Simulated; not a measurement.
# MgS (F-43m): H_i (4-fold void), q = −1, part 2 of 2

Wanted: the geometry of H_i (4-fold void) at charge −1 in MgS (F-43m), and the states that it brings. We take a cell of 72 host atoms with 1 H put in.

Plane-wave PAW DFT, PBEsol; relaxation and single points of a defect supercell at fixed charge in a uniform background.

So far: Starting point; Geometry, PBEsol.

### 3. Single point on the relaxed structure

Level of this step: plane-wave PAW DFT, PBEsol; single point of a charged defect supercell on the structure relaxed with PBEsol.

This run also reports how far each state near the gap is spread.

qm1.point/input.yaml

```yaml
crystal:
  checkpoint: "../qm1.relax.run"
  host: checkpoint
total_charge: -1
basis:
  ecutwfc: 420
  xc_grid: 2
hamiltonian:
  xc: pbesol
kpoints:
  mp_grid: { grid: [1, 1, 1], shift: [0.25, 0.25, 0.25] }
scf:
  occupations: { method: fixed }
  max_iter: 60
output:
  forces: true
  eigenvalues: true
  charged_corrections:
    epsilon: 4.14
    static_epsilon: 6.69
    defect_position: [0.25, 0.25, 0.6875]
  eigenstates: { localisation: true }
  populations: true
  band_densities: [{ bands: [v1, v1] }, { bands: [c1, c1] }]
  write_density: true
  write_potential: true
  volumetric_format: npy
checkpoint:
  read: "../qm1.relax.run"
  write: "../qm1.point.run"
  compress: false
  write_wavefunctions: false
  write_every: 100000
```

Run with:

```sh
dft run input.yaml --threads 4 --pin off --max-ram 6594MiB --backend cpu --events-out ev --progress --plain --runs-dir out
```

Numbers of over 12 decimals in the logs are rounded to 6 here.

Output:

```text
[...]
crystal.checkpoint: the structure is that of <dir>, a `relax` run, at its step 5: its result, under pbesol at a charge of -1 e; 73 atoms read, 0 with a starting moment; crystal.structure_sha256 for this input is
[...]
Crystal: 73 atoms, lattice volume = 1624.580 Å³
Basis set: ecut = 420 eV, 31637 PW (Γ), exchange–correlation on 162×162×216 points (8 copies of the dense FFT grid, shifted against one another)
Bands: 362, of which v1, the nominal top of the filled ones, is band 289 counted from 1 (288 counted from 0)
Symmetry: 1 space group operations
[...]
k-points: 1
[...]
SCF iter   1: F=—  HF=-100800.352944 eV  |F-HF|=—  |Δ(HF+E_count)|=         —  Δρ=1.35e-6  dr2=5.27e-8  ethr=2.88e-11  ⟨swp⟩=3.0  Hψ=884  notcnv=0
[...]
SCF iter   2: F=-100800.352944 eV  HF=-100800.352944 eV  |F-HF|=7.04e-9  |Δ(HF+E_count)|=   4.80e-9  Δρ=7.31e-7  dr2=1.50e-8  ethr=9.12e-12  ⟨swp⟩=7.0  Hψ=1668  notcnv=0
SCF 1 converged in 2 iterations: F = -100800.352944 eV  dr2 = 1.50e-8
[...]
SCF converged after 2 iterations
Free energy (F): -100800.352944 eV
[...]
Internal energy: -100800.352944 eV  (E = F + TS)
E sigma→0 (E₀):  -100800.352944 eV
Fermi energy:    3.805831 eV
[...]
--- Forces (eV/Å), atoms counted from 1 ---
  atom   1  Mg     0.00296811     0.00477507    -0.00610169
  atom   2  S     -0.00286782    -0.00478085     0.00223308
  [... 5 atoms left out ...]
  atom   8  S      0.00248957     0.00210740     0.00829161
  [... 5 atoms left out ...]
  atom  14  S      0.00180827     0.00440010     0.00378555
  atom  15  Mg     0.00187843    -0.00778243    -0.00876309
  atom  16  S      0.00138737    -0.00070062    -0.00000273
  [... 13 atoms left out ...]
  atom  30  S      0.00105339     0.00232655     0.00175575
  atom  31  Mg    -0.00671673     0.00527009    -0.00928971
  [... 5 atoms left out ...]
  atom  37  Mg    -0.00403269    -0.00504869     0.00743407
  atom  38  S      0.00025494    -0.00126359    -0.00979127
  atom  39  Mg     0.00179021     0.00501083     0.00896356
  [... 33 atoms left out ...]
  atom  73  H      0.00209634    -0.00040804    -0.00323257
  max |Σ_I F_I| component: 4.10e-6 eV/Å
--- Charged-cell corrections in eV (Makov–Payne, q = -1.000 e, ε = 4.140 of the electrons, 6.690 with the ions) ---
[...]
E_corr1          = +0.420482  (monopole, q²α_M/2εL)
  F Makov-Payne    = n/a  (the rows are of the electrons' constant alone; dft place-levels tells what screens the charge)
[...]
--- Band table (eV) ---
[...]
--- Löwdin populations: 73 sites ---
  site symbol       q [e]
     0     Mg      8.5922
     1      S      7.2856
  [... 5 atoms left out ...]
     7      S      7.2925
  [... 5 atoms left out ...]
    13      S      7.2931
    14     Mg      8.5830
    15      S      7.2912
  [... 13 atoms left out ...]
    29      S      7.2931
    30     Mg      8.5830
  [... 5 atoms left out ...]
    36     Mg      8.5821
    37      S      7.2935
    38     Mg      8.5821
  [... 33 atoms left out ...]
    72      H      1.7079
  spilling = 0.008021 (of n_electrons = 578.000000)
--- Band densities, each state counted as filled ---
  window                                       electrons  max residual (eV)  cut levels
  bands: [v1, v1]                               2.000000             3.2e-9           0
  bands: [c1, c1]                               2.000000             3.2e-5           0
```

Run time: 25 s. Hardware: 4 threads of Arm Neoverse V2, shared host; peak memory 3 GiB; 94 s of CPU time.

States next to the filling edge at the first k-point, on the run's own zero (eigenstates.tsv). The participation number counts the atoms that a state is spread over, of 73; bands count from 0.

```tsv
spin	band	energy (eV)	occupation	participation	largest share on	share
both	283	2.990	2.00	25.2	S32	0.08
both	284	3.027	2.00	24.4	S30	0.10
both	285	3.064	2.00	12.4	S40	0.20
both	286	3.190	2.00	21.6	S36	0.12
both	287	3.222	2.00	12.2	S48	0.16
both	288	3.806	2.00	5.8	H73	0.38
both	289	6.784	0.00	70.2	Mg5	0.02
both	290	7.307	0.00	54.8	Mg67	0.03
both	291	7.456	0.00	61.6	Mg71	0.03
both	292	7.514	0.00	65.3	Mg11	0.02
both	293	7.616	0.00	65.3	Mg7	0.02
```

Under PBEsol at one point at (¼, ¼, ¼), the highest filled state is spread over 6 of 73 atoms, and the lowest empty one, 2.98 eV above it, is spread over 70 of 73 atoms.

Löwdin populations of the atoms near the centre, and their excess over far atoms of the same element, which can also hold differences between inequivalent host sites (the log counts sites from 0):

```tsv
atom	distance from the centre (Å)	electrons	excess
H73	0.01	1.708	-
Mg37	2.09	8.582	-0.014
Mg39	2.14	8.582	-0.014
Mg15	2.15	8.583	-0.013
Mg31	2.15	8.583	-0.013
S14	2.94	7.293	0.006
S30	2.95	7.293	0.006
S38	2.96	7.294	0.007
```

Smooth density of the highest filled band in the ac plane at fractional y = 0.250, through the centre, with atoms of H within 0.45 Å of it.

Values in units of 1e-1 Å⁻³, 13 rows by 16 columns, each cell a mean:
```
0.0 0.0 0.0 0.0 0.0 0.0 0.0 0.0 0.0 0.0 0.0 0.0 0.0 0.0 0.0 0.0
0.0 0.0 0.0 0.0 0.0 0.0 0.0 0.0 0.0 0.0 0.0 0.0 0.0 0.0 0.0 0.0
0.0 0.0 0.0 0.1 0.0 0.0 0.0 0.0 0.0 0.0 0.0 0.0 0.0 0.0 0.0 0.0
0.0 0.0 0.4 2.3 2.1 0.2 0.0 0.0 0.0 0.0 0.0 0.0 0.0 0.0 0.0 0.0
0.0 0.0 0.1 1.0 2.7 0.7 0.0 0.0 0.0 0.0 0.0 0.0 0.0 0.0 0.0 0.0
0.0 0.0 0.0 0.0 0.1 0.1 0.0 0.0 0.0 0.0 0.0 0.0 0.0 0.0 0.0 0.0
0.0 0.0 0.0 0.0 0.0 0.0 0.0 0.0 0.0 0.0 0.0 0.0 0.0 0.0 0.0 0.0
0.0 0.0 0.0 0.0 0.0 0.0 0.0 0.0 0.0 0.0 0.0 0.0 0.0 0.0 0.0 0.0
0.0 0.0 0.0 0.0 0.0 0.0 0.0 0.0 0.0 0.0 0.0 0.0 0.0 0.0 0.0 0.0
0.0 0.0 0.0 0.0 0.0 0.0 0.0 0.0 0.0 0.0 0.0 0.0 0.0 0.0 0.0 0.0
0.0 0.0 0.0 0.0 0.0 0.0 0.0 0.0 0.0 0.0 0.0 0.0 0.0 0.0 0.0 0.0
0.0 0.0 0.0 0.0 0.0 0.0 0.0 0.0 0.0 0.0 0.0 0.0 0.0 0.0 0.0 0.0
0.0 0.0 0.0 0.0 0.0 0.0 0.0 0.0 0.0 0.0 0.0 0.0 0.0 0.0 0.0 0.0
```
Columns run along a (12.0 Å), rows up along c (16.0 Å). Atoms in or near the plane, at fractional coordinates: H at (0.25, 0.69).

Smooth density of the lowest empty band in the ac plane at fractional y = 0.250, through the centre, with atoms of H within 0.45 Å of it.

Ten steps, logarithmic in the rise over the least value, from '0' (0.03 × 1e-3 Å⁻³) to '9' (5.39 × 1e-3 Å⁻³), each cell a mean:
```
7777777777777778888888887777888888
7776677777777677788888887777778888
7665556677766655677888877655667777
7654334566776654456788876544456777
6543101245566665556677776655556777
6532112322335677766777766666666777
7754346786433577777777777677777778
7765335799743456777777777666777777
7765432356642235677777776555667777
7766544322210134566777776555566777
6666665554322345567777766666667777
6667776666655566777788766677788887
8777777777776667778888887778888888
8877777777766666677888887777888988
8776666777766544567788877666778888
8765555667776654456778777655567888
7766555667766666666777766665667777
7666666667766777777888766666777787
8777777777777778888888877677778888
8777777777777777788888777667778888
8776666677766655677787776555678888
8776555667666554556777766555567888
7776666666666666666777766666667787
6666766777766677777888766677777887
```
Columns run along a (12.0 Å), rows up along c (16.0 Å). Atoms in or near the plane, at fractional coordinates: H at (0.25, 0.69).

Electrostatic potential energy in the ac plane at fractional y = 0.250, through the centre, with atoms of H within 0.45 Å of it. With pseudopotentials it is smooth inside the atoms' cores, unlike the true potential.

Ten even steps from '0' (-4.5 eV) to '9' (8.9 eV), each cell a mean:
```
6445789998764346789998653357899987
9888899999998888899999988888999999
9999999999999999999998999999999999
7789999987788999999887678999999987
2236899874224689999875324689999975
1001589985100157999986300368999985
6311467546631146899998754467899998
9877788500687777899999998888999999
9999999976789999999999999999999999
7899999875335789999987778999999877
2358999974000258999875324689999753
0014789987420136899986300257899863
5435689999876667899998754457899987
8888889999999999999999988888899999
9999999999999999999988999999999989
7899999987777899999876678999999876
2357999986422478999864224689999753
0014789997520136899875200368999864
5434688999865446789998754567899987
8888889999998888899999988888999999
9999999999999999999999999999999888
6789999988778999999987778999998766
1357999986433578999875334689998752
1025789987520146899986300257999863
```
Columns run along a (12.0 Å; values clipped at the 3rd and 97th percentile), rows up along c (16.0 Å). Atoms in or near the plane, at fractional coordinates: H at (0.25, 0.69).

### 4. A variation

The same structure is run with another model, to see what that does to the forces and levels; the change is named below.

qm1.try0/input.yaml

```yaml
crystal:
  lattice:
    - [0.0, 8.4772986, 8.4772986]
    - [8.4772986, 0.0, 8.4772986]
    - [11.3030648, 11.3030648, 0.0]
  atoms:
    - { symbol: Mg, position: [-0.00261835, -0.00310559, 0.0040729] }
    - { symbol: S, position: [0.08356815, 0.08303638, 0.06290384] }
[... 5 atom lines left out ...]
    - { symbol: S, position: [0.075525, 0.075043, 0.81971915] }
[... 5 atom lines left out ...]
    - { symbol: S, position: [0.07537178, 0.42392391, 0.55792466] }
    - { symbol: Mg, position: [0.0304059, 0.32239464, 0.74324367] }
    - { symbol: S, position: [0.07507627, 0.42262039, 0.81980323] }
[... 6 atom lines left out ...]
    - { symbol: Mg, position: [-0.00151284, 0.66824234, 0.75088052] }
[... 6 atom lines left out ...]
    - { symbol: S, position: [0.42438278, 0.07499914, 0.55786856] }
    - { symbol: Mg, position: [0.322869, 0.03002621, 0.74317949] }
    - { symbol: S, position: [0.42314574, 0.07459582, 0.81980305] }
[... 4 atom lines left out ...]
    - { symbol: Mg, position: [0.32115287, 0.32073142, 0.52770618] }
    - { symbol: S, position: [0.42456587, 0.42409939, 0.5570621] }
    - { symbol: Mg, position: [0.32252679, 0.32207866, 0.74281064] }
[... 33 atom lines left out ...]
    - { symbol: H, position: [0.24997317, 0.24940335, 0.68848347] }
  host:
    repeats: [3, 3, 4]
    atoms:
      - { symbol: Mg, position: [0.0, 0.0, 0.0] }
      - { symbol: S, position: [0.25, 0.25, 0.25] }
total_charge: -1
basis:
  ecutwfc: 420
  xc_grid: 2
hamiltonian:
  xc: pbe
kpoints:
  mp_grid: { grid: [1, 1, 1], shift: [0.0, 0.0, 0.0] }
scf:
  occupations: { method: tetrahedron_uncorrected }
  max_iter: 60
output:
  forces: true
  eigenvalues: true
  charged_corrections:
    epsilon: 4.14
    static_epsilon: 6.69
    defect_position: [0.25, 0.25, 0.6875]
```

Output:

```text
[...]
Warning: scf.occupations.method: one k-point leaves the tetrahedra no width, so the bands are filled by fermi_dirac at 0.0002 eV. [...]
[...]
Crystal: 73 atoms, lattice volume = 1624.580 Å³
Basis set: ecut = 420 eV, 31637 PW (Γ), exchange–correlation on 162×162×216 points (8 copies of the dense FFT grid, shifted against one another)
Bands: 362, of which v1, the nominal top of the filled ones, is band 289 counted from 1 (288 counted from 0)
Symmetry: 1 space group operations
[...]
k-points: 1
[...]
SCF iter   1: F=—  HF=-101841.785772 eV  |F-HF|=—  |Δ(HF+E_count)|=         —  Δρ=3.30e-3  dr2=1.77e-1  ethr=1.77e-3  ⟨swp⟩=6.0  Hψ=1281  notcnv=0  defer=54
[...]
SCF iter   3: F=—  HF=-101841.636518 eV  |F-HF|=—  |Δ(HF+E_count)|=   1.89e-2  Δρ=2.86e-4  dr2=1.64e-3  ethr=7.49e-6  ⟨swp⟩=3.0  Hψ=562  notcnv=0  defer=39
automatic band count: iteration 3 solves 335 bands in place of 362: the levels show a gap, and the empty bands left out lie too high to hold charge; the band table lists the bands solved (type scf.n_extra_bands for more)
SCF iter   4: F=—  HF=-101841.636170 eV  |F-HF|=—  |Δ(HF+E_count)|=   3.47e-4  Δρ=8.14e-5  dr2=1.69e-4  ethr=2.84e-7  ⟨swp⟩=3.0  Hψ=595  notcnv=0  defer=39
[...]
SCF iter   7: F=-101841.636772 eV  HF=-101841.636772 eV  |F-HF|=9.02e-10  |Δ(HF+E_count)|=   8.48e-7  Δρ=1.35e-6  dr2=4.58e-8  ethr=1.73e-11  ⟨swp⟩=13.0  Hψ=1888  notcnv=0
SCF 1 converged in 7 iterations: F = -101841.636772 eV  dr2 = 4.58e-8
[...]
SCF converged after 7 iterations
Free energy (F): -101841.636772 eV
[...]
Internal energy: -101841.636772 eV  (E = F + TS)
E sigma→0 (E₀):  -101841.636772 eV
Fermi energy:    5.256751 eV
[...]
--- Forces (eV/Å), atoms counted from 1 ---
  atom   1  Mg     0.00985855     0.01170916    -0.00599414
  atom   2  S     -0.01213114    -0.01404979     0.00156013
  [... 5 atoms left out ...]
  atom   8  S     -0.01235135    -0.01275368     0.02093135
  [... 5 atoms left out ...]
  atom  14  S     -0.00728734    -0.00774716    -0.01005499
  atom  15  Mg     0.00225832    -0.00490345    -0.00721291
  atom  16  S      0.00659015    -0.00136603     0.00684957
  [... 13 atoms left out ...]
  atom  30  S     -0.01121744    -0.00675076    -0.01217745
  atom  31  Mg    -0.00376591     0.00562177    -0.00769872
  [... 5 atoms left out ...]
  atom  37  Mg     0.00127146     0.00026811     0.00483592
  atom  38  S      0.00490164     0.00334299    -0.02582119
  atom  39  Mg     0.00279669     0.00607093     0.00952345
  [... 33 atoms left out ...]
  atom  73  H     -0.00016701    -0.00261543     0.00149161
  max |Σ_I F_I| component: 1.15e-5 eV/Å
[...]
E_corr1          = +0.420482  (monopole, q²α_M/2εL)
[...]
--- Band table (eV) ---
[...]
```

Wall time 14 s (4 threads); peak memory 1.9 GiB; 53 s of CPU time.

The change under test: scf.occupations.method = "tetrahedron_uncorrected" (was "fixed"), kpoints.mp_grid.shift = [0.0, 0.0, 0.0] (was [0.25, 0.25, 0.25]) and hamiltonian.xc = "pbe" (was "pbesol"). Keys that steer the run, such as step limits, occupations and the start, can differ too, as the input shows.

With another functional, other potentials or another cell content the total energies don't compare. The largest force component is 0.026 eV/Å, against 0.010 at the end of the first run.

### 5. A variation

The first relaxation is repeated from another random start, with a change in its input.

qm1.try1/input.yaml

```yaml
crystal:
  lattice:
    - [0.0, 2.8257662, 2.8257662]
    - [2.8257662, 0.0, 2.8257662]
    - [2.8257662, 2.8257662, 0.0]
  atoms:
    - { symbol: Mg, position: [0.0, 0.0, 0.0] }
    - { symbol: S, position: [0.25, 0.25, 0.25] }
  supercell: [3, 3, 4]
  defects: [{ interstitial: { symbol: H, position: [0.25, 0.25, 0.6875] } }]
total_charge: -1
basis:
  ecutwfc: 420
  xc_grid: 2
hamiltonian:
  xc: pbesol
kpoints:
  mp_grid: { grid: [1, 1, 1], shift: [0.25, 0.25, 0.25] }
scf:
  occupations: { method: fixed }
  max_iter: 60
output:
  forces: true
  charged_corrections:
    epsilon: 4.14
    static_epsilon: 6.69
    defect_position: [0.25, 0.25, 0.6875]
relax:
  f_tol: 0.1
  max_steps: 40
  random_displacement: { amplitude: 0.03, seed: 713 }
```

Output:

```text
[...]
Crystal: 73 atoms, lattice volume = 1624.580 Å³
Basis set: ecut = 420 eV, 31637 PW (Γ), exchange–correlation on 162×162×216 points (8 copies of the dense FFT grid, shifted against one another)
Bands: 362, of which v1, the nominal top of the filled ones, is band 289 counted from 1 (288 counted from 0)
Symmetry: 1 space group operations
k-points: 1
[...]
SCF iter   1: F=—  HF=-100799.322372 eV  |F-HF|=—  |Δ(HF+E_count)|=         —  Δρ=5.97e-3  dr2=7.64e-1  ethr=1.77e-3  ⟨swp⟩=5.0  Hψ=1018  notcnv=0  defer=70
[...]
SCF iter   6: F=-100799.041073 eV  HF=-100799.041072 eV  |F-HF|=6.69e-7  |Δ(HF+E_count)|=   4.70e-5  Δρ=9.13e-6  dr2=1.96e-6  ethr=5.61e-9  ⟨swp⟩=3.0  Hψ=858  notcnv=0
SCF 1 converged in 6 iterations: F = -100799.041073 eV  dr2 = 1.96e-6
[...]
relax step   1: F+E_penalty+E_count = -100799.04107287 eV  Δ(F+E_penalty+E_count) = +0.000e0 eV  max|allowed force component| = 1.094e0 eV/Å  Δτ_max = 0.0000 Å  (6 SCF iters, dr2 threshold 1.00e-4 eV, accepted)
[...]
relax step   2: F+E_penalty+E_count = -100800.14090764 eV  Δ(F+E_penalty+E_count) = -1.100e0 eV  max|allowed force component| = 4.454e-1 eV/Å  Δτ_max = 0.1947 Å  (5 SCF iters, dr2 threshold 7.48e-5 eV, accepted)
[...]
relax step   5: F+E_penalty+E_count = -100800.34717039 eV  Δ(F+E_penalty+E_count) = -4.706e-6 eV  max|allowed force component| = 7.088e-2 eV/Å  Δτ_max = 0.0000 Å  (4 SCF iters, accepted)
NSCF: frozen V_eff on 1 k-points
[...]
SCF converged after 4 iterations
Free energy (F): -100800.347170 eV
[...]
atom  14  S      0.00220244    -0.05634215    -0.00245434
  atom  15  Mg    -0.01058146    -0.02671504     0.00869143
  atom  16  S      0.05690737     0.01368662    -0.00332733
  [... 13 atoms left out ...]
  atom  30  S     -0.05153901     0.02091812     0.00181072
  atom  31  Mg     0.00633699    -0.00051937     0.00411851
  atom  32  S     -0.01207362     0.07087580     0.00631309
  [... 4 atoms left out ...]
  atom  37  Mg     0.03752994     0.00419189    -0.02031936
  atom  38  S     -0.01161612     0.01964327     0.03727044
  atom  39  Mg    -0.01360701    -0.01912543    -0.00356176
  [... 33 atoms left out ...]
  atom  73  H     -0.00688314    -0.01432519     0.01944906
  max |Σ_I F_I| component: 2.47e-5 eV/Å
--- Charged-cell corrections in eV (Makov–Payne, q = -1.000 e, ε = 6.690) ---
[...]
E_corr1          = +0.260208  (monopole, q²α_M/2εL)
[...]
--- Band table (eV) ---
[...]
--- Relaxed structure (5 steps of the walk, 5 accepted, 0 SCFs on fresh bases) ---
  F+E_penalty+E_count = -100800.34717039 eV   max|allowed force component| = 7.088e-2 eV/Å
  atoms:
    - { symbol: Mg, position: [-0.002921, -0.002798, 0.004252] }
    - { symbol: S, position: [0.083620, 0.083165, 0.062830] }
    [... 11 atoms left out ...]
    - { symbol: S, position: [0.075907, 0.423751, 0.558185] }
    - { symbol: Mg, position: [0.030957, 0.321891, 0.743474] }
    - { symbol: S, position: [0.075110, 0.423151, 0.819305] }
    [... 13 atoms left out ...]
    - { symbol: S, position: [0.423260, 0.075993, 0.557698] }
    - { symbol: Mg, position: [0.321806, 0.030486, 0.743046] }
    - { symbol: S, position: [0.421517, 0.075876, 0.819516] }
    [... 4 atoms left out ...]
    - { symbol: Mg, position: [0.321899, 0.321620, 0.525985] }
    - { symbol: S, position: [0.423250, 0.424872, 0.557124] }
    - { symbol: Mg, position: [0.322589, 0.323386, 0.743090] }
    [... 33 atoms left out ...]
    - { symbol: H, position: [0.249340, 0.248981, 0.689100] }
[key lines of the parts left out:]
Fermi energy:    3.862903 eV
```

The job ended after 96 s (4 threads; peak memory 3 GiB; 6.2 min of CPU time).

The run converged with other settings, drawn as a test and not checked for convergence; the results below rest on the first set.

What was changed: loose forces.

Its energy stands 0.006 eV above that of the sound run.

From the caveats of place-levels on the PBEsol run of this state at one point at (¼, ¼, ¼), each cut to its opening words:

- charge −1: how wide its charge is, is not read beside other atoms or cores, and a band state would take no correction

### 6. Summary of results

```
charge                                                                 : −1
total moment                                                           : none, the run has no spin polarisation
energy gained in the first finished relaxation of this state as set up : 1.39 eV, from the start as set up
largest displacement from the places given at the start                : 0.36 Å
neighbours of H73                                                      : Mg 2.10, Mg 2.13, Mg 2.15, Mg 2.15, S 2.95, S 2.95, S 2.95, S 2.96, S 2.96, S 2.96 Å
correction by place-levels, image charge and alignment (PBEsol)        : 0.23 eV
highest filled state at the first k-point                              : spread over 6 of 73 atoms
lowest empty state at the first k-point                                : 2.98 eV above it, spread over 70 of 73 atoms
```

**Reading.** At charge −1 the cell relaxes by 1.39 eV from its start (a figure that depends in part on that start) in its first finished relaxation; after the last one (PBEsol) atoms stand up to 0.36 Å from the places given at the start; at the first k-point the highest filled state is spread over 6 of 73 atoms and the lowest empty one lies 2.98 eV above it. place-levels (PBEsol) holds charge −1 at 0 μB, and puts (0/−1) at 1.24 eV (no change of the lowest state) above the valence top, with a gap of 3.32 eV. The energy fell by 1.388 eV from the randomly displaced start; against the sites as typed, Mg37 ends farthest off, by 0.36 Å, once the mean shift is taken out. What this leaves open: one k-point off the zone centre stands for the whole zone; PBEsol makes the gap too small and tends to spread out bound carriers.

[Logs are printed without paths, hosts, clocks, repeated set-up lines and the standing remarks that a program may print on its own settings, such as how far it seeks lower states.]

[Hosts, paths, dates, database ids (printed as entryN), source tags and the programs' standing remarks are cut or masked in the printed files.]

[A defect's name tells the site on which it was built; relaxed atoms can leave that site.]

[For some hosts the program warned that the k-mesh of the response run may be too coarse for force constants and the static dielectric constant; such warnings are not shown here.]
